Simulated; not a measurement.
# P_O (0) in a 72-atom cell of SnO2 (P4_2/mnm)

Wanted: the geometry of P_O at charge 0 in SnO2 (P4_2/mnm), and the states that it brings. We take a cell of 72 host atoms with 1 O taken out and 1 P put in.

Main program and level: unnamed code; plane-wave PAW DFT, r2SCAN; relaxation and single points of a defect supercell.

### 1. The structure

The cell holds 72 atoms: 24 Sn, 47 O and 1 P. Its edges and angles: a = 9.516 Å, b = 9.516 Å, c = 9.602 Å, α = 90.0°, β = 90.0°, γ = 90.0°. It derives from SnO2 (space group P4_2/mnm). Nearest the centre at fractional (0.403, 0.597, 0.500): P28 at 0.00 Å, Sn25 at 2.06 Å, Sn62 at 2.07 Å, Sn68 at 2.07 Å, O45 at 2.61 Å, O65 at 2.92 Å, O71 at 2.92 Å, O30 at 2.92 Å.

Coordinates:

```xyz
72
Lattice="9.5155 0.0000 0.0000 0.0000 9.5155 0.0000 0.0000 0.0000 9.6020" Properties=species:S:1:pos:R:3 pbc="T T T"
Sn    2.3789    2.3789    1.6003
Sn    0.0000    0.0000    0.0000
O     0.9233    3.8345    1.6003
O     3.8345    0.9233    1.6003
O     1.4556    1.4556    0.0000
O     3.3022    3.3022    0.0000
Sn    2.3789    2.3789    4.8010
Sn    0.0000    0.0000    3.2007
O     0.9233    3.8345    4.8010
O     3.8345    0.9233    4.8010
O     1.4556    1.4556    3.2007
O     3.3022    3.3022    3.2007
Sn    2.3789    2.3789    8.0017
Sn    0.0000    0.0000    6.4014
O     0.9233    3.8345    8.0017
O     3.8345    0.9233    8.0017
O     1.4556    1.4556    6.4014
O     3.3022    3.3022    6.4014
Sn    2.3789    7.1366    1.6003
Sn    0.0000    4.7578    0.0000
O     0.9233    8.5922    1.6003
O     3.8345    5.6810    1.6003
O     1.4556    6.2134    0.0000
O     3.3022    8.0599    0.0000
Sn    2.3789    7.1366    4.8010
Sn    0.0000    4.7578    3.2007
O     0.9233    8.5922    4.8010
P     3.8345    5.6810    4.8010
O     1.4556    6.2134    3.2007
O     3.3022    8.0599    3.2007
Sn    2.3789    7.1366    8.0017
Sn    0.0000    4.7578    6.4014
O     0.9233    8.5922    8.0017
O     3.8345    5.6810    8.0017
O     1.4556    6.2134    6.4014
O     3.3022    8.0599    6.4014
Sn    7.1366    2.3789    1.6003
Sn    4.7578    0.0000    0.0000
O     5.6810    3.8345    1.6003
O     8.5922    0.9233    1.6003
O     6.2134    1.4556    0.0000
O     8.0599    3.3022    0.0000
Sn    7.1366    2.3789    4.8010
Sn    4.7578    0.0000    3.2007
O     5.6810    3.8345    4.8010
O     8.5922    0.9233    4.8010
O     6.2134    1.4556    3.2007
O     8.0599    3.3022    3.2007
Sn    7.1366    2.3789    8.0017
Sn    4.7578    0.0000    6.4014
O     5.6810    3.8345    8.0017
O     8.5922    0.9233    8.0017
O     6.2134    1.4556    6.4014
O     8.0599    3.3022    6.4014
Sn    7.1366    7.1366    1.6003
Sn    4.7578    4.7578    0.0000
O     5.6810    8.5922    1.6003
O     8.5922    5.6810    1.6003
O     6.2134    6.2134    0.0000
O     8.0599    8.0599    0.0000
Sn    7.1366    7.1366    4.8010
Sn    4.7578    4.7578    3.2007
O     5.6810    8.5922    4.8010
O     8.5922    5.6810    4.8010
O     6.2134    6.2134    3.2007
O     8.0599    8.0599    3.2007
Sn    7.1366    7.1366    8.0017
Sn    4.7578    4.7578    6.4014
O     5.6810    8.5922    8.0017
O     8.5922    5.6810    8.0017
O     6.2134    6.2134    6.4014
O     8.0599    8.0599    6.4014
```

Screening for the image-charge correction: ε∞ = (4.60, 4.60, 4.91), ε0 = (13.48, 13.48, 10.42), from a response run on this crystal (DFPT, PBEsol) at that run's own cell.

The cell's shortest repeat is 9.5 Å.

The run is spin-polarised, with the moment locked to 1 μB.

### 2. Geometry, r2SCAN

Each atom starts 0.05 Å or so off its site in a random direction: a symmetric start keeps its symmetry, and would miss off-centre moves and Jahn–Teller distortions. Forces are taken at one point at (¼, ¼, ¼). The electron count is odd, so at least one spin is unpaired; this run locks the moment at 1 μB.

q0_M1.relax/input.yaml reads:

```yaml
crystal:
  lattice:
    - [4.75775154, 0.0, 0.0]
    - [0.0, 4.75775154, 0.0]
    - [0.0, 0.0, 3.20068146]
  atoms:
    - { symbol: Sn, position: [0.5, 0.5, 0.5] }
    - { symbol: Sn, position: [0.0, 0.0, 0.0] }
    - { symbol: O, position: [0.19405723, 0.80594277, 0.5] }
    - { symbol: O, position: [0.80594277, 0.19405723, 0.5] }
    - { symbol: O, position: [0.30594277, 0.30594277, 0.0] }
    - { symbol: O, position: [0.69405723, 0.69405723, 0.0] }
  supercell: [2, 2, 3]
  defects: [{ substitution: { at: 27, symbol: P } }]
basis:
  ecutwfc: 500
  xc_grid: 2
hamiltonian:
  xc: r2scan
  pseudopotentials: { kind: paw, paw: { folder: soft_1 } }
kpoints:
  mp_grid: { grid: [1, 1, 1], shift: [0.25, 0.25, 0.25] }
magnetization:
  spin_polarized: true
  initial_magnetization: 1
  spin_locking: { lock_magnetization: hard }
scf:
  occupations: { method: fixed }
  max_iter: 60
output:
  forces: true
  charged_corrections: { epsilon: [4.6, 4.6, 4.91], static_epsilon: [13.48, 13.48, 10.42] }
relax:
  f_tol: 0.02
  max_steps: 80
  random_displacement: { amplitude: 0.05, seed: 4369 }
checkpoint:
  write: "../q0_M1.relax.run"
  compress: false
  write_wavefunctions: true
  write_every: 100000
```

Run with:

```
dft run input.yaml --threads 4 --pin off --max-ram 15073MiB --backend cpu --events-out ev --progress --plain --runs-dir out
```

Numbers of over 12 decimals in the logs are rounded to 6 here.

Log:

```text
[... repeated set-up lines and file paths are left out, and long positions are rounded to six places ...]
Warning: This run holds its total moment fixed (magnetization.spin_locking.lock_magnetization: hard) and mixes its density by anderson or broyden (scf.mixing.algorithm, typed or taken by auto). [...]
Engine: dft, x86_64-unknown-linux-gnu
Pseudopotentials: kind: paw
Pseudopotential: Sn, paw, valence charge 14, recommended cutoff 500 eV (meta_gga), soft_1/Sn.paw
Pseudopotential: O, paw, valence charge 6, recommended cutoff 500 eV (meta_gga), soft_1/O.paw
Pseudopotential: P, paw, valence charge 5, recommended cutoff 500 eV (meta_gga), soft_1/P.paw
Functional definition: r2SCAN
  parameter k0 = 0.174
  parameter k1 = 0.065
  parameter a1 = 4.9479
  exchange = r2scan_x(k0 = k0, k1 = k1, a1 = a1)
  correlation = r2scan_c
Crystal: 72 atoms, lattice volume = 869.415 Å³
Basis set: ecut = 500 eV, 22119 PW (Γ), exchange–correlation on 144×144×144 points (8 copies of the dense FFT grid, shifted against one another)
Bands: 384, of which v1, the nominal top of the filled ones, is band 312 counted from 1 (311 counted from 0)
Symmetry: 1 space group operations
k-points: 1
Non-local potential: Sn, projectors of the file, l = 0: 2, l = 1: 2, l = 2: 2, l = 3: 1
Non-local potential: O, projectors of the file, l = 0: 2, l = 1: 2, l = 2: 1
Non-local potential: P, projectors of the file, l = 0: 2, l = 1: 2, l = 2: 1
PAW form: soft (Blöchl's): semilocal exchange-correlation on the pseudo side does not see the compensation charge
PAW frozen core: Sn, regenerated for the run's functional (the file was generated under x = pbe(κ = 0.804, μ = 0.219515), c = pbe(β = 0.066725))
PAW frozen core: O, regenerated for the run's functional (the file was generated under x = pbe(κ = 0.804, μ = 0.219515), c = pbe(β = 0.066725))
PAW frozen core: P, regenerated for the run's functional (the file was generated under x = pbe(κ = 0.804, μ = 0.219515), c = pbe(β = 0.066725))
PAW one-centre angular grid: Sn, 590 points (default); XC on 160 Gauss nodes
PAW one-centre angular grid: O, 302 points (default); XC on 160 Gauss nodes
PAW one-centre angular grid: P, 302 points (default); XC on 160 Gauss nodes
Initial density: superposition of atomic densities (chi_scale 0.1, normalization cell, long waves kept (reshape's long-wave potential 0.46 eV rms))
Starting moments: Σ|m| = 1 μB on 72 of 72 sites
Initial wavefunctions: pseudopotential atomic-orbital guess
Functional: x = r2scan, c = r2scan; τ floored in thin density (d = 2e-4 eV/Å³)
SCF iter   1: F=—  HF=-172416.966421 eV  |F-HF|=—  |Δ(HF+E_count)|=         —  Δρ=4.13e-2 (↑4.13e-2 ↓4.10e-2)  dr2=6.16e1  dr2_τ=1.47e0  dr2_m=8.92e-2  M=1.000 μB ∫|m|=1.061 μB  β_m=1.20  ethr=3.10e-3  ⟨swp⟩=6.0  Hψ=2944  notcnv=0  defer=134
preconditioner: auto → Resta (q_TF=auto, 2.581 Å⁻¹)  ε∞=3.3  [insulator: Δε(μ)=0.222 eV  Ē_g=20.899 eV  n_scr=250 (ndim 8)  ℏωp=31.4 eV  f_vac=0.000  ε∞_Penn≈3.3]
spin=Collinear: Resta preconditioning applied to the charge; magnetization (m = ρ↑ − ρ↓) channel mixes plain (no charge-response kernel on spin).
SCF iter   2: F=—  HF=-172411.031094 eV  |F-HF|=—  |Δ(HF+E_count)|=    5.94e0  Δρ=2.77e-2 (↑2.72e-2 ↓2.77e-2)  dr2=2.20e1  dr2_τ=1.26e-1  dr2_m=1.23e-1  M=1.000 μB ∫|m|=1.208 μB  β_m=1.20  ethr=3.10e-3  ⟨swp⟩=2.0  Hψ=1127  notcnv=0  defer=141  κ⁻¹=1.0e0(r=1)
SCF iter   3: F=—  HF=-172410.879113 eV  |F-HF|=—  |Δ(HF+E_count)|=   1.52e-1  Δρ=1.47e-2 (↑1.45e-2 ↓1.47e-2)  dr2=4.07e0  dr2_τ=5.44e-2  dr2_m=8.33e-2  M=1.000 μB ∫|m|=1.257 μB  β_m=1.20  ethr=3.10e-3  ⟨swp⟩=2.5  Hψ=1059  notcnv=0  defer=141  κ⁻¹=1.4e-1(r=2)
SCF iter   4: F=—  HF=-172411.252571 eV  |F-HF|=—  |Δ(HF+E_count)|=   3.73e-1  Δρ=8.30e-3 (↑8.30e-3 ↓8.21e-3)  dr2=1.14e0  dr2_τ=2.24e-2  dr2_m=5.58e-3  M=1.000 μB ∫|m|=1.205 μB  β_m=1.20  ethr=6.53e-4  ⟨swp⟩=2.5  Hψ=1044  notcnv=0  defer=141  κ⁻¹=2.5e-2(r=3)
SCF iter   5: F=—  HF=-172411.385425 eV  |F-HF|=—  |Δ(HF+E_count)|=   1.33e-1  Δρ=2.88e-3 (↑2.83e-3 ↓2.88e-3)  dr2=1.53e-1  dr2_τ=3.80e-3  dr2_m=1.55e-3  M=1.000 μB ∫|m|=1.169 μB  β_m=1.20  ethr=1.84e-4  ⟨swp⟩=2.5  Hψ=783  notcnv=0  defer=141  κ⁻¹=6.3e-3(r=4)
SCF iter   6: F=—  HF=-172411.426381 eV  |F-HF|=—  |Δ(HF+E_count)|=   4.10e-2  Δρ=9.81e-4 (↑9.76e-4 ↓9.81e-4)  dr2=1.89e-2  dr2_τ=4.29e-4  dr2_m=3.43e-4  M=1.000 μB ∫|m|=1.160 μB  β_m=1.20  ethr=2.46e-5  ⟨swp⟩=2.5  Hψ=926  notcnv=0  defer=141  κ⁻¹=5.4e-4(r=5)
SCF iter   7: F=—  HF=-172411.434251 eV  |F-HF|=—  |Δ(HF+E_count)|=   7.87e-3  Δρ=5.44e-4 (↑5.19e-4 ↓5.44e-4)  dr2=4.53e-3  dr2_τ=1.19e-4  dr2_m=3.94e-5  M=1.000 μB ∫|m|=1.167 μB  β_m=1.20  ethr=3.04e-6  ⟨swp⟩=3.0  Hψ=1187  notcnv=0  defer=141  κ⁻¹=1.3e-4(r=6)
SCF iter   8: F=—  HF=-172411.437924 eV  |F-HF|=—  |Δ(HF+E_count)|=   3.67e-3  Δρ=2.28e-4 (↑2.26e-4 ↓2.28e-4)  dr2=9.29e-4  dr2_τ=2.10e-5  dr2_m=9.17e-6  M=1.000 μB ∫|m|=1.166 μB  β_m=1.20  ethr=7.28e-7  ⟨swp⟩=2.0  Hψ=1391  notcnv=0  defer=141  κ⁻¹=1.7e-5(r=7)
SCF iter   9: F=—  HF=-172411.438297 eV  |F-HF|=—  |Δ(HF+E_count)|=   3.73e-4  Δρ=9.24e-5 (↑8.89e-5 ↓9.24e-5)  dr2=2.08e-4  dr2_τ=2.72e-6  dr2_m=1.74e-6  M=1.000 μB ∫|m|=1.165 μB  β_m=1.20  ethr=1.49e-7  ⟨swp⟩=2.0  Hψ=921  notcnv=0  defer=141  κ⁻¹=4.1e-6(r=8)
SCF iter  10: F=—  HF=-172411.438351 eV  |F-HF|=—  |Δ(HF+E_count)|=   5.45e-5  Δρ=2.92e-5 (↑2.90e-5 ↓2.92e-5)  dr2=2.05e-5  dr2_τ=3.08e-7  dr2_m=5.79e-7  M=1.000 μB ∫|m|=1.165 μB  β_m=1.20  ethr=3.34e-8  ⟨swp⟩=2.0  Hψ=1281  notcnv=0  defer=141  κ⁻¹=2.2e-6(r=8)
SCF iter  11: F=-172411.438358 eV  HF=-172411.438357 eV  |F-HF|=1.00e-6  |Δ(HF+E_count)|=   5.70e-6  Δρ=1.68e-5 (↑1.68e-5 ↓1.67e-5)  dr2=6.04e-6  dr2_τ=1.22e-7  dr2_m=2.47e-8  M=1.000 μB ∫|m|=1.165 μB  ethr=1.61e-9  ⟨swp⟩=4.0  Hψ=2311  notcnv=0
SCF 1 converged in 11 iterations: F = -172411.438358 eV  dr2 = 6.04e-6
  greatest PAW one-centre occupation: 0.996 electrons in one spin orbital (limit 2), on the Sn atom at site 13 (counted from 0), in its partial waves of l = 2
relax step   1: F+E_penalty+E_count = -172411.43835813 eV  Δ(F+E_penalty+E_count) = +0.000e0 eV  max|allowed force component| = 9.654e0 eV/Å  Δτ_max = 0.0000 Å  (11 SCF iters, dr2 threshold 1.00e-5 eV, accepted)
[... the SCF cycles and remarks between the steps are left out from here to the last step ...]
relax step   2: F+E_penalty+E_count = -172415.48143352 eV  Δ(F+E_penalty+E_count) = -4.043e0 eV  max|allowed force component| = 2.466e0 eV/Å  Δτ_max = 0.1911 Å  (7 SCF iters, dr2 threshold 1.00e-4 eV, accepted)
[...]
relax step  11: F+E_penalty+E_count = -172416.94768717 eV  Δ(F+E_penalty+E_count) = +5.028e-3 eV  max|allowed force component| = 2.998e-1 eV/Å  Δτ_max = 0.1958 Å  (9 SCF iters, dr2 threshold 1.23e-6 eV, rejected (line search))
relax step  12: F+E_penalty+E_count = -172416.95414897 eV  Δ(F+E_penalty+E_count) = -1.434e-3 eV  max|allowed force component| = 8.081e-2 eV/Å  Δτ_max = 0.0716 Å  (10 SCF iters, accepted)
relax step  13: F+E_penalty+E_count = -172416.95491360 eV  Δ(F+E_penalty+E_count) = -7.646e-4 eV  max|allowed force component| = 1.122e-1 eV/Å  Δτ_max = 0.0397 Å  (7 SCF iters, dr2 threshold 6.53e-6 eV, accepted)
relax step  14: F+E_penalty+E_count = -172416.95463395 eV  Δ(F+E_penalty+E_count) = +2.796e-4 eV  max|allowed force component| = 2.041e-1 eV/Å  Δτ_max = 0.1119 Å  (7 SCF iters, dr2 threshold 1.26e-5 eV, rejected (line search))
relax step  15: F+E_penalty+E_count = -172416.95794111 eV  Δ(F+E_penalty+E_count) = -3.028e-3 eV  max|allowed force component| = 7.087e-2 eV/Å  Δτ_max = 0.0560 Å  (9 SCF iters, accepted)
relax step  16: F+E_penalty+E_count = -172416.95956319 eV  Δ(F+E_penalty+E_count) = -1.622e-3 eV  max|allowed force component| = 5.712e-3 eV/Å  Δτ_max = 0.0451 Å  (7 SCF iters, dr2 threshold 2.00e-6 eV, accepted)
iter 1 solved again at ethr=1.05e-10 eV; its pass at ethr=3.10e-3 eV (dr2=6.56e-7 eV) is discarded
SCF iter   1: F=—  HF=-172416.959562 eV  |F-HF|=—  |Δ(HF+E_count)|=         —  Δρ=6.23e-6 (↑5.95e-6 ↓6.23e-6)  dr2=6.56e-7  dr2_τ=1.73e-8  dr2_m=1.06e-8  M=1.000 μB ∫|m|=1.158 μB  β_m=1.20  ethr=1.05e-10  ⟨swp⟩=1.0  Hψ=1918  notcnv=0  defer=139
SCF iter   2: F=—  HF=-172416.959563 eV  |F-HF|=—  |Δ(HF+E_count)|=   5.98e-7  Δρ=4.46e-6 (↑4.38e-6 ↓4.46e-6)  dr2=3.61e-7  dr2_τ=8.30e-9  dr2_m=5.54e-10  M=1.000 μB ∫|m|=1.158 μB  β_m=1.20  ethr=1.05e-10  ⟨swp⟩=2.0  Hψ=1172  notcnv=0  defer=139  κ⁻¹=1.0e0(r=1)
SCF iter   3: F=—  HF=-172416.959563 eV  |F-HF|=—  |Δ(HF+E_count)|=   6.52e-7  Δρ=2.05e-6 (↑2.05e-6 ↓2.00e-6)  dr2=9.10e-8  dr2_τ=1.43e-9  dr2_m=6.36e-10  M=1.000 μB ∫|m|=1.158 μB  β_m=1.20  ethr=1.61e-11  ⟨swp⟩=2.5  Hψ=2657  notcnv=0  κ⁻¹=6.8e-2(r=2)
SCF iter   4: F=-172416.959563 eV  HF=-172416.959563 eV  |F-HF|=3.46e-9  |Δ(HF+E_count)|=   1.10e-7  Δρ=1.03e-6 (↑1.02e-6 ↓1.03e-6)  dr2=2.65e-8  dr2_τ=3.54e-10  dr2_m=2.05e-10  M=1.000 μB ∫|m|=1.158 μB  ethr=1.46e-11  ⟨swp⟩=4.0  Hψ=2169  notcnv=0
SCF 17 converged in 4 iterations: F = -172416.959563 eV  dr2 = 2.65e-8
relax step  17: F+E_penalty+E_count = -172416.95956347 eV  Δ(F+E_penalty+E_count) = -2.741e-7 eV  max|allowed force component| = 6.601e-3 eV/Å  Δτ_max = 0.0000 Å  (4 SCF iters, accepted)
NSCF: frozen V_eff on 1 k-points
the band table was solved once a step of the walk had ended and its energy, with any forces and stress, was formed, with the checks that follow a solve (3284 applications of the Hamiltonian). They found nothing against the state; [...]
iter 1 solved again at ethr=4.26e-12 eV; its pass at ethr=3.10e-3 eV (dr2=2.65e-8 eV) is discarded
SCF iter   1: F=—  HF=-172416.959563 eV  |F-HF|=—  |Δ(HF+E_count)|=         —  Δρ=1.03e-6 (↑1.02e-6 ↓1.03e-6)  dr2=2.65e-8  dr2_τ=3.54e-10  dr2_m=2.05e-10  M=1.000 μB ∫|m|=1.158 μB  β_m=1.20  ethr=4.26e-12  ⟨swp⟩=1.0  Hψ=2134  notcnv=0
SCF iter   2: F=-172416.959563 eV  HF=-172416.959563 eV  |F-HF|=3.17e-9  |Δ(HF+E_count)|=   2.27e-9  Δρ=7.39e-7 (↑7.36e-7 ↓7.39e-7)  dr2=1.48e-8  dr2_τ=8.78e-11  dr2_m=8.96e-12  M=1.000 μB ∫|m|=1.158 μB  ethr=4.25e-12  ⟨swp⟩=2.5  Hψ=1400  notcnv=0
SCF 18 converged in 2 iterations: F = -172416.959563 eV  dr2 = 1.48e-8
NSCF: frozen V_eff on 1 k-points
the band table was solved once a step of the walk had ended and its energy, with any forces and stress, was formed, with the checks that follow a solve (2418 applications of the Hamiltonian). They found nothing against the state; [...]
SCF converged after 2 iterations
Stability not checked: this state was not tested for a lower state beside it, because the mixer in use, unlike msr1, does not test its closes by its own steps (another_mixer; see scf.mixing.algorithm and scf.lower_state_search)
Magnetization: 1.0000 μB (312.0000 up, 311.0000 down)
Absolute magnetization: 1.1646 μB (∫|ρ↑−ρ↓|, with the PAW one-centre terms)
Spin contamination: 0.0092 ħ² per cell (⟨S²⟩ above its minimum at these occupations)
Per-site moments (μB) at R_I (Å): [(0.000485831, 0.840197), (-1.889279881356532e-5, 0.839017), (-0.000155301, 0.851590), [... 69 left out ...]
Free energy (F): -172416.959563 eV
Harris-Foulkes:  -172416.959563 eV  (|F-HF|=3.17e-9)
Internal energy: -172416.959563 eV  (E = F + TS)
E sigma→0 (E₀):  -172416.959563 eV
Fermi energy:    9.823116 (↑ 9.823116, ↓ 9.625932) eV
--- Per-component energies (eV) ---
  E_band       = -1817.329791
  E_kinetic    = 12177.663027
  E_local      = -38277.718562  (includes V_loc(G=0)·N_el)
  E_nonlocal   = 5960.924535
  E_hartree    = 17544.861172
  E_xc         = -6159.677821
  E_vxc        = -6883.896870  (∫ρ·V_xc dr)
  E_paw        = -113925.305340  (= ΣΔE_a)
  E_vpaw       = -10313.651759  (= ΣTr[D̂ρ^β])
  E_aug_tail   = 0.014830  (compensation charges beyond the density's cutoff)
  E_vtau       = 429.613181  (kinetic-family band-sum trace: ∫τ·v_τ [+ j·A + Jᵃ·Aᵃ] dr)
  E_ewald      = -49753.777038
  E_core_change = 16.055634  (= ΣΔE_core)
  E_smearing   = -0.000000  (= −TS)
  E_closure    = -0.000000  (closes the sum)
  Σ components = -172416.959563   (vs F -172416.959563, Δ=0.00e0)
--- Forces (eV/Å), atoms counted from 1 ---
  atom   1  Sn    -0.00016184     0.00040481     0.00046740
  atom   2  Sn    -0.00096900    -0.00045777     0.00048869
  [... 22 atoms left out ...]
  atom  25  Sn     0.00653793    -0.00268946    -0.00003883
  [... 2 atoms left out ...]
  atom  28  P     -0.00379864    -0.00272563     0.00022986
  atom  29  O     -0.00170698     0.00108026    -0.00025041
  [... 5 atoms left out ...]
  atom  35  O     -0.00159160     0.00084966     0.00083165
  atom  36  O      0.00005642    -0.00132524    -0.00083748
  [... 8 atoms left out ...]
  atom  45  O      0.00181667    -0.00008085     0.00014684
  [... 16 atoms left out ...]
  atom  62  Sn    -0.00098097     0.00172759    -0.00073758
  [... 2 atoms left out ...]
  atom  65  O     -0.00060478     0.00118473    -0.00016385
  [... 2 atoms left out ...]
  atom  68  Sn    -0.00140451     0.00262236    -0.00008611
  [... 2 atoms left out ...]
  atom  71  O      0.00002790     0.00116018    -0.00013265
  [... 1 atom left out ...]
  max |Σ_I F_I| component: 1.38e-3 eV/Å
--- Band table (eV) ---
  k-point 0 ↑: bands = ["-12.8234", "-12.6020", "-12.5281", "-12.4905", [... 376 left out ...] "20.8699", "20.9605", "21.0219", "21.0438"]
  k-point 0 ↓: bands = ["-12.8227", "-12.6017", "-12.5278", "-12.4892", [... 376 left out ...] "20.9371", "21.0068", "21.0436", "21.0887"]
--- Relaxed structure (17 steps of the walk, 15 accepted, 0 SCFs on fresh bases) ---
  F+E_penalty+E_count = -172416.95956347 eV   max|allowed force component| = 6.601e-3 eV/Å
  atoms:
    - { symbol: Sn, position: [0.250727, 0.247141, 0.166370] }
    - { symbol: Sn, position: [0.003170, -0.003446, 0.000483] }
    [... 22 atoms left out ...]
    - { symbol: Sn, position: [0.228835, 0.777730, 0.500481] }
    [... 2 atoms left out ...]
    - { symbol: P, position: [0.375326, 0.584124, 0.500485] }
    - { symbol: O, position: [0.138487, 0.665825, 0.329968] }
    [... 5 atoms left out ...]
    - { symbol: O, position: [0.138427, 0.665889, 0.671034] }
    - { symbol: O, position: [0.340291, 0.856487, 0.670244] }
    [... 8 atoms left out ...]
    - { symbol: O, position: [0.608068, 0.397786, 0.500474] }
    [... 16 atoms left out ...]
    - { symbol: Sn, position: [0.514720, 0.486697, 0.323402] }
    [... 2 atoms left out ...]
    - { symbol: O, position: [0.659688, 0.649230, 0.332398] }
    [... 2 atoms left out ...]
    - { symbol: Sn, position: [0.514771, 0.486794, 0.677558] }
    [... 2 atoms left out ...]
    - { symbol: O, position: [0.659740, 0.649265, 0.668656] }
    [... 1 atom left out ...]
```

Run time: 10 min. Hardware: 4 threads of Intel Xeon Platinum 8559C (Emerald Rapids), shared host; peak memory 5 GiB; 39 min of CPU time.

Step by step:

```tsv
step	energy less that of the first step (eV)	largest force component (eV/Å)
1	0.0000	9.6538
2	-4.0431	2.4662
3	-5.4362	0.3597
4	-5.5074	0.1904
5	-5.5140	0.0147
6	-5.5140	0.0146
7	-5.5141	0.0056
8	-5.5141	0.0039
9	-5.5142	0.0073
10	-5.5144	0.0351
11	-5.5093	0.2998
12	-5.5158	0.0808
13	-5.5166	0.1122
14	-5.5163	0.2041
15	-5.5196	0.0709
16	-5.5212	0.0057
17	-5.5212	0.0066
```

Relaxation steps 11, 14 were tried and not accepted.

The atoms that moved most (Å, from the sites as typed, ahead of the random displacement, the mean shift of all atoms taken out):

```tsv
atom	dx	dy	dz	length
Sn25	-0.203	0.269	0.000	0.337
P28	-0.264	-0.117	0.000	0.289
Sn62	0.139	-0.121	-0.100	0.210
Sn68	0.139	-0.120	0.100	0.209
O35	-0.140	0.128	0.037	0.193
O29	-0.139	0.128	-0.037	0.192
O27	-0.118	0.150	0.000	0.191
O18	0.083	-0.135	0.028	0.161
```

The largest force component ends at 0.0066 eV/Å, within the tolerance of 0.02 eV/Å. The energy fell by 5.52 eV, counted from the randomly displaced start.

Neighbours of P28 at the end:

```tsv
atom	distance (Å)
Sn25	2.310
Sn68	2.347
Sn62	2.347
O45	2.837
O29	2.892
O35	2.893
O18	2.903
O12	2.904
```

(Part 1 of 2 ends here.)

[Logs are printed without paths, hosts, clocks, repeated set-up lines and the standing remarks that a program may print on its own settings, such as how far it seeks lower states.]

[Hosts, paths, dates, database ids (printed as entryN), source tags and the programs' standing remarks are cut or masked in the printed files.]

[A defect's name tells the site on which it was built; relaxed atoms can leave that site.]

[For some hosts the program warned that the k-mesh of the response run may be too coarse for force constants and the static dielectric constant; such warnings are not shown here.]
